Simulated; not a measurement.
# FeS2: which shell does photoemission see at 21.2 and 40.8 eV? (PBE)

The valence band of FeS2 mixes several shells. Work out by hand which one leads the spectrum's area at each photon energy.

Filled states come from the projected DOS of the program (PBE, plane waves); cross sections σ and asymmetry parameters β are those of free atoms in a Dirac–Hartree–Slater calculation. A shell's area is states × σ × angular factor, which is 1 + β·P₂(cos θ) for linear light, with θ = 0° from the polarisation and P₂ = 1.000.

**At 21.2 eV** (states counted from 11.1 eV below the zero; other shells add 0.52 to the products' sum of 119):

```
shell  filled states a cell  cross section (Mb an electron)      β  angular factor  product  share by hand (%)  share in the simulated spectrum (%)
Fe 3d                 28.13                           0.892  -0.18            0.81     20.4                 17                                   17
 S 3s                  1.41                               0   0.00            1.00        0                  0                                    0
 S 3p                 31.86                            1.08   1.85            2.85     98.1                 82                                   82
```

**At 40.8 eV** (states counted from 18.3 eV below the zero; other shells add 0.41 to the products' sum of 64.1):

| shell | filled states a cell | cross section (Mb an electron) | β | angular factor | product | share by hand (%) | share in the simulated spectrum (%) |
| --- | --- | --- | --- | --- | --- | --- | --- |
| Fe 3d | 28.66 | 1.46 | 0.20 | 1.20 | 49.9 | 78 | 78 |
| S 3s | 13.96 | 0.21 | 2.00 | 3.00 | 8.8 | 14 | 14 |
| S 3p | 33.54 | 0.136 | 0.09 | 1.09 | 5 | 8 | 8 |

S 3p leads at 21.2 eV and Fe 3d at 40.8 eV. Between the two energies σ of S 3p changes by a factor 0.13 and that of Fe 3d by 1.6, so their ratio moves 13-fold in favour of the second. The simulated spectrum uses the same rule on the energy-resolved DOS, so the two share columns agree within a few points.

Only crystals where the two columns agree within 4 points and the lead is clear are worked in this form. Free-atom cross sections ignore the solid's final states, no escape depth or background enters, and the count of states a shell hangs on the projection.

Measured cost: 25 s on 4 threads of Intel Xeon Platinum 8581C at 2.30GHz (Emerald Rapids), shared host (SCF, bands and DOS, PBE, spin-polarised, FeS2, 12 atoms, k-mesh 4×4×4, cutoff 420 eV, dense mesh 8×8×8).

[Logs are printed without paths, hosts, clocks, repeated set-up lines and the standing remarks that a program may print on its own settings, such as how far it seeks lower states.]
